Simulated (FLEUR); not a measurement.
# FeCo (Wairauite): exchange couplings by force theorems

Aim: the exchange couplings of FeCo (Wairauite) from single passes in the potential of one collinear state.

Calculated with FLEUR MaX-R8.1; LDA (VWN); all-electron FLAPW, Dirac cores, scalar-relativistic bands.

## (1) The starting structure

The structure is cubic, space group Pm-3m (No. 221). The conventional cell has a = 2.857 Å, b = 2.857 Å, c = 2.857 Å, α = 90.00°, β = 90.00°, γ = 90.00°. Nearest to Fe lie 8 Co at 2.47 Å. Nearest to Co lie 8 Fe at 2.47 Å. Farther neighbours are not listed.

As a file:

```cif
data_structure
_symmetry_space_group_name_H-M 'Pm-3m'
_symmetry_Int_Tables_number 221
_cell_length_a 2.8570
_cell_length_b 2.8570
_cell_length_c 2.8570
_cell_angle_alpha 90.000
_cell_angle_beta 90.000
_cell_angle_gamma 90.000
_cell_volume 23.32
loop_
_atom_site_label
_atom_site_type_symbol
_atom_site_symmetry_multiplicity
_atom_site_Wyckoff_symbol
_atom_site_fract_x
_atom_site_fract_y
_atom_site_fract_z
_atom_site_occupancy
Fe1 Fe 1 b 0.50000 0.50000 0.50000 1
Co1 Co 1 a 0.00000 0.00000 0.00000 1
```

The settings of this session are cheaper than careful work needs (see the inputs), so it shows what such settings give, not the properties of the crystal.

## (2) Self-consistent state

The force theorems are single passes in this state's potential, so it has to be converged first.

No symmetry is used, so that later steps may turn the spins freely; k and −k are joined. inpgen writes inp.xml from crystal.txt; cutoffs, mixing, functional, smearing and local orbitals are then set in the file. The k list scf (kpts.xml, not shown) is a Γ-centred 4×4×4 mesh; where the ranks do not divide the number of points, some are split in two of half the weight.

inp.xml

```
<?xml version="1.0" encoding="UTF-8" standalone="no"?>
<fleurInput fleurInputVersion="0.39">
   <comment>
      FeCo
   </comment>
   <calculationSetup>
      <cutoffs Kmax="3.6" Gmax="10.8" GmaxXC="10.8" numbands="0"/>
      <scfLoop itmax="90" minDistance="0.00002" maxIterBroyd="15" imix="Anderson" alpha="0.05" precondParam="0.0" spinf="2.0" sdNocoIR="T"/>
      <coreElectrons ctail="F" frcor="F" kcrel="1" coretail_lmax="0"/>
      <xcFunctional name="vwn" relativisticCorrections="F"/>
      <magnetism jspins="2" l_noco="F" l_ss="F">
         <qss>0.0 0.0 0.0</qss>
         <mtNocoParams l_mperp="F" l_mtNocoPot="F" l_relaxSQA="F" mag_mixing_scheme="0" mix_RelaxWeightOffD="1.0" l_constrained="F" mix_constr="1.0"/>
         <sourceFreeMag l_sourceFree="F" l_scaleMag="F" mag_scale="1.0"/>
      </magnetism>
      <soc l_soc="F" theta="0.0" phi="0.0" spav="F"/>
      <expertModes spex="0" secvar="F"/>
      <geometryOptimization l_f="F" forcealpha="1.0" forcemix="BFGS" epsdisp="0.00001" epsforce="0.00001"/>
      <ldaU l_linMix="F" mixParam="0.05" spinf="1.0"/>
   </calculationSetup>
   <cell>
      <bzIntegration valenceElectrons="33.0" mode="hist" fermiSmearingEnergy="0.00110248">
         <kPointListSelection listName="scf"/>
         <xi:include xmlns:xi="http://www.w3.org/2001/XInclude" href="kpts.xml"> </xi:include>
      </bzIntegration>
      <xi:include xmlns:xi="http://www.w3.org/2001/XInclude" href="sym.xml"> </xi:include>
      <bulkLattice scale="1.0">
         <bravaisMatrix>
            <row-1>    5.3989475379821998     0.0000000000000000     0.0000000000000000</row-1>
            <row-2>    0.0000000000000000     5.3989475379821998     0.0000000000000000</row-2>
            <row-3>    0.0000000000000000     0.0000000000000000     5.3989475379821998</row-3>
         </bravaisMatrix>
      </bulkLattice>
   </cell>
   <atomSpecies>
      <species name="Iron (Fe) 2.801" element="Fe" atomicNumber="26">
         <mtSphere radius="2.28" gridPoints="753" logIncrement="0.016"/>
         <atomicCutoffs lmax="8" lnonsphr="6"/>
         <electronConfig flipSpins="F">
            <coreConfig>(1s1/2) (2s1/2) (2p1/2) (2p3/2)</coreConfig>
            <valenceConfig>(3s1/2) (3p1/2) (3p3/2) (4s1/2) (3d3/2) (3d5/2)</valenceConfig>
            <stateOccupation state="(3d3/2)" spinUp="1.4005" spinDown="0.9995"/>
            <stateOccupation state="(3d5/2)" spinUp="3.0" spinDown="0.6"/>
         </electronConfig>
         <energyParameters s="4" p="4" d="3" f="4"/>
         <lo type="SCLO" l="0" n="3" eDeriv="0"/>
         <lo type="SCLO" l="1" n="3" eDeriv="0"/>
      </species>
      <species name="Cobalt (Co2.000" element="Co" atomicNumber="27">
         <mtSphere radius="2.28" gridPoints="753" logIncrement="0.016"/>
         <atomicCutoffs lmax="8" lnonsphr="6"/>
         <electronConfig flipSpins="F">
            <coreConfig>(1s1/2) (2s1/2) (2p1/2) (2p3/2)</coreConfig>
            <valenceConfig>(3s1/2) (3p1/2) (3p3/2) (4s1/2) (3d3/2) (3d5/2)</valenceConfig>
            <stateOccupation state="(3d3/2)" spinUp="1.5" spinDown="1.3"/>
            <stateOccupation state="(3d5/2)" spinUp="3.0" spinDown="1.2"/>
         </electronConfig>
         <energyParameters s="4" p="4" d="3" f="4"/>
         <lo type="SCLO" l="0" n="3" eDeriv="0"/>
         <lo type="SCLO" l="1" n="3" eDeriv="0"/>
      </species>
   </atomSpecies>
   <atomGroups>
      <atomGroup species="Iron (Fe) 2.801">
         <relPos label="                   1">1.000/2.000 1.000/2.000 1.000/2.000</relPos>
         <force calculate="T" relaxXYZ="TTT"/>
         <nocoParams  alpha="0.0" beta="0.0"/>
      </atomGroup>
      <atomGroup species="Cobalt (Co2.000">
         <relPos label="                   2">.0000000000 .0000000000 .0000000000</relPos>
         <force calculate="T" relaxXYZ="TTT"/>
         <nocoParams  alpha="0.0" beta="0.0"/>
      </atomGroup>
   </atomGroups>
   <output dos="F" band="F" slice="F">
      <bandDOS minEnergy="-.5*Htr" maxEnergy="0.5*Htr" sigma="0.015" storeEVData="T"/>
      <plotting iplot="0" polar="F">
         <plot TwoD="T" vec1="  1.0  0.0  0.0" vec2="  0.0  1.0  0.0" vec3="  0.0  0.0  1.0" zero="  0.0  0.0  0.0" file="plot"/>
      </plotting>
      <moessbauerParams electricFieldGradient="F" isomerShift="F" coreHyperfine="F" valenceHyperfine="F"/>
   </output>
</fleurInput>
```

crystal.txt

```
FeCo
&input film=F cartesian=F /
2.85700000000  0.00000000000  0.00000000000
0.00000000000  2.85700000000  0.00000000000
0.00000000000  0.00000000000  2.85700000000
1.8897261246
1.0 1.0 1.0

2
26 0.50000000000  0.50000000000  0.50000000000 : 2.801
27 0.00000000000  0.00000000000  0.00000000000 : 2.000

&kpt div1=4 div2=4 div3=4 gamma=T /
```

On the command line:

```console
$ OMP_NUM_THREADS=1 inpgen -f crystal.txt -nosym -noco > inpgen.log  # inp.xml is then edited as shown
$ OMP_NUM_THREADS=1 mpirun -n 4 fleur_MPI > fleur.log
```

The program printed:

```text
Welcome to FLEUR        (www.flapw.de)
      MaX-Release 8.1          (www.max-centre.eu)

 ========== k-point set info ==========
 Selected k-point list: scf
 k-point list type: mesh
 0 x 0 x 0
 Number of k points: 36

 ------------Calculation Setup---------------------------
 Number of MPI-tasks      :            4
 Number of PE/node        :            4
 Number of OMP-threads    :            1
 k-points in parallel     :            4
 pe's per k-point         :            1
 No of k-point loops      :            9
 Eigenvalue solver        :       lapack
 Number of basis functions:          148
 Approximate size of matrices (H+S) per k-point:         0.001 GB
 --------------------------------------------------------
 Complex matrix made real
 Complex matrix made real
 [... lines of the core solver left out ...]
 Iteration:     1   Distance:      15.87974718 me/bohr^3
 [... lines of the core solver left out ...]
 Iteration:     2   Distance:      13.77296476 me/bohr^3
 [... lines of the core solver left out ...]
 Iteration:     3   Distance:      12.83595209 me/bohr^3
 [... lines of the core solver left out ...]
 Iteration:     4   Distance:       8.40041461 me/bohr^3
 [... lines of the core solver left out ...]
 Iteration:     5   Distance:       9.26434097 me/bohr^3
 [... lines of the core solver left out ...]
 Iteration:     6   Distance:       1.49153586 me/bohr^3
 [... lines of the core solver left out ...]
 Iteration:     7   Distance:       1.64565933 me/bohr^3
 [... lines of the core solver left out ...]
[... rest left out ...]

--- out.xml (last complete iteration) ---
<iteration numberForCurrentRun="   22" overallNumber="   22">
         <energyParameters units="Htr">
            <atomicEP atomType="1" spin="1" branch="4s" branchLowest="-2.89" branchHighest="1.87" value="0.1766929205"/>
            <atomicEP atomType="1" spin="1" branch="4p" branchLowest="-1.65" branchHighest="2.44" value="0.3107412148"/>
            <atomicEP atomType="1" spin="1" branch="3d" branchLowest="-9.99" branchHighest="0.36" value="0.2310584032"/>
            <atomicEP atomType="1" spin="1" branch="4f" branchLowest="-9.99" branchHighest="3.50" value="0.6248549024"/>
            <loAtomicEP atomType="1" spin="1" branch="3s" branchLowest="-29.49" branchHighest="-2.89" value="-2.9017325571"/>
            <loAtomicEP atomType="1" spin="1" branch="3p" branchLowest="-25.07" branchHighest="-1.65" value="-1.6680354229"/>
            <atomicEP atomType="2" spin="1" branch="4s" branchLowest="-3.17" branchHighest="1.77" value="0.1815672598"/>
            <atomicEP atomType="2" spin="1" branch="4p" branchLowest="-1.83" branchHighest="2.36" value="0.3207011703"/>
            <atomicEP atomType="2" spin="1" branch="3d" branchLowest="-9.99" branchHighest="0.35" value="0.2359201000"/>
            <atomicEP atomType="2" spin="1" branch="4f" branchLowest="-9.99" branchHighest="3.58" value="0.6394186974"/>
            <loAtomicEP atomType="2" spin="1" branch="3s" branchLowest="-32.38" branchHighest="-3.17" value="-3.1760335417"/>
            <loAtomicEP atomType="2" spin="1" branch="3p" branchLowest="-27.68" branchHighest="-1.83" value="-1.8411498310"/>
            <atomicEP atomType="1" spin="2" branch="4s" branchLowest="-2.77" branchHighest="1.95" value="0.1955753022"/>
            <atomicEP atomType="1" spin="2" branch="4p" branchLowest="-1.53" branchHighest="2.52" value="0.3257199353"/>
            <atomicEP atomType="1" spin="2" branch="3d" branchLowest="-9.99" branchHighest="0.48" value="0.3182728105"/>
            <atomicEP atomType="1" spin="2" branch="4f" branchLowest="-9.99" branchHighest="3.58" value="0.6366689655"/>
            <loAtomicEP atomType="1" spin="2" branch="3s" branchLowest="-29.43" branchHighest="-2.77" value="-2.7818517530"/>
            <loAtomicEP atomType="1" spin="2" branch="3p" branchLowest="-25.03" branchHighest="-1.53" value="-1.5518819000"/>
            <atomicEP atomType="2" spin="2" branch="4s" branchLowest="-3.09" branchHighest="1.82" value="0.1898867897"/>
            <atomicEP atomType="2" spin="2" branch="4p" branchLowest="-1.74" branchHighest="2.40" value="0.3262550389"/>
            <atomicEP atomType="2" spin="2" branch="3d" branchLowest="-9.99" branchHighest="0.43" value="0.2960648853"/>
            <atomicEP atomType="2" spin="2" branch="4f" branchLowest="-9.99" branchHighest="3.62" value="0.6428808912"/>
            <loAtomicEP atomType="2" spin="2" branch="3s" branchLowest="-32.33" branchHighest="-3.09" value="-3.0940873158"/>
            <loAtomicEP atomType="2" spin="2" branch="3p" branchLowest="-27.65" branchHighest="-1.74" value="-1.7618713696"/>
         </energyParameters>
         <bandgap value="0.0000002619" units="eV"/>
         <sumValenceSingleParticleEnergies value="-28.3887142934" units="Htr"/>
         <FermiEnergy value="0.3319495830" units="Htr"/>
         <valenceDensity>
            <mtCharges spin="1">
               <mtCharge atomType="1" total="8.8827717" s="1.2022654" p="3.1961715" d="4.4665620" f="0.0134903"/>
               <mtCharge atomType="2" total="8.9724342" s="1.2166369" p="3.2102831" d="4.5269346" f="0.0139785"/>
            </mtCharges>
            <mtCharges spin="2">
               <mtCharge atomType="1" total="5.9114355" s="1.1863117" p="3.1747736" d="1.5363264" f="0.0112680"/>
               <mtCharge atomType="2" total="7.0213442" s="1.2098595" p="3.1934342" d="2.6076790" f="0.0082306"/>
            </mtCharges>
            <spinDependentCharge spin="1" total="18.9764453" interstitial="1.1212394" mtSpheres="17.8552059"/>
            <spinDependentCharge spin="2" total="14.0235547" interstitial="1.0907750" mtSpheres="12.9327798"/>
            <totalCharge value="33.0000000000"/>
         </valenceDensity>
         <allElectronCharges>
            <spinDependentCharge spin="1" total="28.9764550" interstitial="1.1212394" mtSpheres="27.8552156"/>
            <spinDependentCharge spin="2" total="24.0235450" interstitial="1.0907750" mtSpheres="22.9327700"/>
            <totalCharge value="53.0000000004"/>
         </allElectronCharges>
         <magneticMomentsInMTSpheres units="muBohr">
            <globalMagMoment atomType="1" vec="0.00000   0.00000   2.97135"/>
            <localMagMoment atomType="1" vec="0.00000   0.00000   2.97135"/>
            <globalMagMoment atomType="2" vec="0.00000   0.00000   1.95110"/>
            <localMagMoment atomType="2" vec="0.00000   0.00000   1.95110"/>
         </magneticMomentsInMTSpheres>
         <moessbauerParams unitsHFF="kG" unitsIS="e/bohr^3" unitsEFG="Htr/bohr^2">
         </moessbauerParams>
         <totalEnergy value="    -2661.7431523970" units="Htr">
            <sumOfEigenvalues value="    -1535.8588793431">
               <coreElectrons value="-1507.4701650497"/>
               <valenceElectrons value="-28.3887142934"/>
            </sumOfEigenvalues>
            <densityCoulombPotentialIntegral value="-4087.2331223688"/>
            <densityEffectivePotentialIntegral value="-4234.1915292760"/>
            <chargeDenXCDenIntegral value="-111.0186304273"/>
            <FockExchangeEnergyValence value="0.0000000000"/>
            <FockExchangeEnergyCore value="0.0000000000"/>
            <atomTypeDependentContributions atomType="1">
               <electronNucleiInteractionDifferentMTs value="1517.8076392142"/>
               <MadelungTerm value="-10.9487869784"/>
            </atomTypeDependentContributions>
            <atomTypeDependentContributions atomType="2">
               <electronNucleiInteractionDifferentMTs value="1666.3222541228"/>
               <MadelungTerm value="-10.3619304028"/>
            </atomTypeDependentContributions>
            <tkbTimesEntropy value="0.0001032027"/>
            <freeEnergy value="-2661.7432555997"/>
            <extrapolationTo0K value="-2661.7432039983"/>
         </totalEnergy>
         <densityConvergence units="me/bohr^3">
            <chargeDensity spin="1" distance="0.0000103161"/>
            <chargeDensity spin="2" distance="0.0000111501"/>
            <overallChargeDensity distance="0.0000134597"/>
            <spinDensity distance="0.0000167430"/>
         </densityConvergence>
      </iteration>
```

Wall time 26 s (4 MPI ranks of Intel Xeon Platinum 8259CL at 2.50GHz (Skylake/Cascade Lake), shared host); peak memory 0.43 GiB.

This step gave:

* free energy: -72429.7238 eV
* program's band gap on this mesh (in a metal only a level spacing): 2.62e-7 eV
* magnetization: 4.953 μB
* final state: ferromagnetic
* largest moment: 2.971 μB

After 22 cycles the largest moment stands at 2.97 μB.

## (3) Cone spirals, atoms 1 and 1, phase 0°

A narrow cone is a small rotation, for which the force theorem holds; spirals of any q fit in this cell.

The named atoms tilt by 20° and precess with wavevector q; single atoms give J_aa(q), pairs at phases 0° and 90° the two parts of J_ab(q). The points are the irreducible ones of a 2×2×2 mesh. The k list spirals (kpts.xml, not shown) is a Γ-centred 4×4×4 mesh.

Changes to inp.xml since step 2:

```diff
@@ -7,6 +7,6 @@
       <cutoffs Kmax="3.6" Gmax="10.8" GmaxXC="10.8" numbands="0"/>
-      <scfLoop itmax="90" minDistance="0.00002" maxIterBroyd="15" imix="Anderson" alpha="0.05" precondParam="0.0" spinf="2.0" sdNocoIR="T"/>
+      <scfLoop itmax="1" minDistance="0.00002" maxIterBroyd="15" imix="Anderson" alpha="0.05" precondParam="0.0" spinf="2.0" sdNocoIR="T"/>
       <coreElectrons ctail="F" frcor="F" kcrel="1" coretail_lmax="0"/>
       <xcFunctional name="vwn" relativisticCorrections="F"/>
-      <magnetism jspins="2" l_noco="F" l_ss="F">
+      <magnetism jspins="2" l_noco="T" l_ss="T">
          <qss>0.0 0.0 0.0</qss>
@@ -22,3 +22,3 @@
       <bzIntegration valenceElectrons="33.0" mode="hist" fermiSmearingEnergy="0.00110248">
-         <kPointListSelection listName="scf"/>
+         <kPointListSelection listName="spirals"/>
          <xi:include xmlns:xi="http://www.w3.org/2001/XInclude" href="kpts.xml"> </xi:include>
@@ -66,3 +66,3 @@
          <force calculate="T" relaxXYZ="TTT"/>
-         <nocoParams  alpha="0.0" beta="0.0"/>
+         <nocoParams  alpha="0.0" beta="0.3490659"/>
       </atomGroup>
@@ -81,2 +81,10 @@
    </output>
+   <forceTheorem>
+      <spinSpiralDispersion>
+         <q>0.00000000 0.00000000 0.00000000</q>
+         <q>0.00000000 0.00000000 0.50000000</q>
+         <q>0.00000000 0.50000000 0.50000000</q>
+         <q>0.50000000 0.50000000 0.50000000</q>
+      </spinSpiralDispersion>
+   </forceTheorem>
 </fleurInput>
```

On the command line:

```console
$ OMP_NUM_THREADS=1 mpirun -n 4 fleur_MPI -warn_only > fleur.log
```

The program printed:

```text
[banner, memory and clock lines left out]
Welcome to FLEUR        (www.flapw.de)
      MaX-Release 8.1          (www.max-centre.eu)
 qss = 0 ; not a spin-spiral!

 ========== k-point set info ==========
 Selected k-point list: spirals
 k-point list type: mesh
 0 x 0 x 0
 Number of k points: 64

 [... set-up left out ...]
 ********************************************************************
 Run finished successfully
 Stop message:
   Forcetheorem:SpinSpiralDispersion
 ********************************************************************

--- out.xml (force theorem) ---
<Forcetheorem_SSDISP qvectors="4" units="Htr">
            <Entry q="1" ev-sum="-28.3876509"/>
            <Entry q="2" ev-sum="-28.3878021"/>
            <Entry q="3" ev-sum="-28.3875998"/>
            <Entry q="4" ev-sum="-28.3878524"/>
         </Forcetheorem_SSDISP>
```

Wall time 4.6 s (4 MPI ranks); peak memory 0.29 GiB.

Spiral energies, by row:

| q1 | q2 | q3 | band energy less that at q = 0 (meV a cell) |
| --- | --- | --- | --- |
| 0 | 0 | 0 | 0 |
| 0 | 0 | 0.5 | -4.114 |
| 0 | 0.5 | 0.5 | 1.391 |
| 0.5 | 0.5 | 0.5 | -5.483 |

## (4) Cone spirals, atoms 2 and 2, phase 0°

Changes to inp.xml since step 3:

```diff
@@ -66,3 +66,3 @@
          <force calculate="T" relaxXYZ="TTT"/>
-         <nocoParams  alpha="0.0" beta="0.3490659"/>
+         <nocoParams  alpha="0.0" beta="0.0"/>
       </atomGroup>
@@ -71,3 +71,3 @@
          <force calculate="T" relaxXYZ="TTT"/>
-         <nocoParams  alpha="0.0" beta="0.0"/>
+         <nocoParams  alpha="0.0" beta="0.3490659"/>
       </atomGroup>
```

The program printed:

```text
[banner, memory and clock lines left out]
Welcome to FLEUR        (www.flapw.de)
      MaX-Release 8.1          (www.max-centre.eu)
 qss = 0 ; not a spin-spiral!

 ========== k-point set info ==========
 Selected k-point list: spirals
 k-point list type: mesh
 0 x 0 x 0
 Number of k points: 64

 [... set-up left out ...]
 ********************************************************************
 Run finished successfully
 Stop message:
   Forcetheorem:SpinSpiralDispersion
 ********************************************************************

--- out.xml (force theorem) ---
<Forcetheorem_SSDISP qvectors="4" units="Htr">
            <Entry q="1" ev-sum="-28.3876628"/>
            <Entry q="2" ev-sum="-28.3875823"/>
            <Entry q="3" ev-sum="-28.3875346"/>
            <Entry q="4" ev-sum="-28.3874945"/>
         </Forcetheorem_SSDISP>
```

It took 4.6 s on 4 MPI ranks; peak memory 0.29 GiB.

Spiral energies, by row:

| q1 | q2 | q3 | band energy less that at q = 0 (meV a cell) |
| --- | --- | --- | --- |
| 0 | 0 | 0 | 0 |
| 0 | 0 | 0.5 | 2.191 |
| 0 | 0.5 | 0.5 | 3.489 |
| 0.5 | 0.5 | 0.5 | 4.58 |

## (5) Cone spirals, atoms 1 and 2, phase 0°

Changes to inp.xml since step 4:

```diff
@@ -66,3 +66,3 @@
          <force calculate="T" relaxXYZ="TTT"/>
-         <nocoParams  alpha="0.0" beta="0.0"/>
+         <nocoParams  alpha="0.0" beta="0.3490659"/>
       </atomGroup>
```

The program printed:

```text
[banner, memory and clock lines left out]
Welcome to FLEUR        (www.flapw.de)
      MaX-Release 8.1          (www.max-centre.eu)
 qss = 0 ; not a spin-spiral!

 ========== k-point set info ==========
 Selected k-point list: spirals
 k-point list type: mesh
 0 x 0 x 0
 Number of k points: 64

 [... set-up left out ...]
 ********************************************************************
 Run finished successfully
 Stop message:
   Forcetheorem:SpinSpiralDispersion
 ********************************************************************

--- out.xml (force theorem) ---
<Forcetheorem_SSDISP qvectors="4" units="Htr">
            <Entry q="1" ev-sum="-28.3887032"/>
            <Entry q="2" ev-sum="-28.3867214"/>
            <Entry q="3" ev-sum="-28.3864169"/>
            <Entry q="4" ev-sum="-28.3866540"/>
         </Forcetheorem_SSDISP>
```

Elapsed: 4.7 s, on 4 MPI ranks; peak memory 0.29 GiB; 18 s of CPU time.

Spiral energies, by row:

| q1 | q2 | q3 | band energy less that at q = 0 (meV a cell) |
| --- | --- | --- | --- |
| 0 | 0 | 0 | 0 |
| 0 | 0 | 0.5 | 53.93 |
| 0 | 0.5 | 0.5 | 62.21 |
| 0.5 | 0.5 | 0.5 | 55.76 |

(Part 1 of 2 ends here.)

[Logs and program files are shortened in this print: banners, set-up blocks, solver, clock and traceback lines can be left out without a mark of their own.]

[Logs are printed without paths, hosts, clocks, repeated set-up lines and the standing remarks that a program may print on its own settings, such as how far it seeks lower states.]

[Hosts, paths, dates, database ids (printed as entryN), source tags and the programs' standing remarks are cut or masked in the printed files.]

[Where a cell is said to come from a database of computed structures, the database is the Materials Project.]
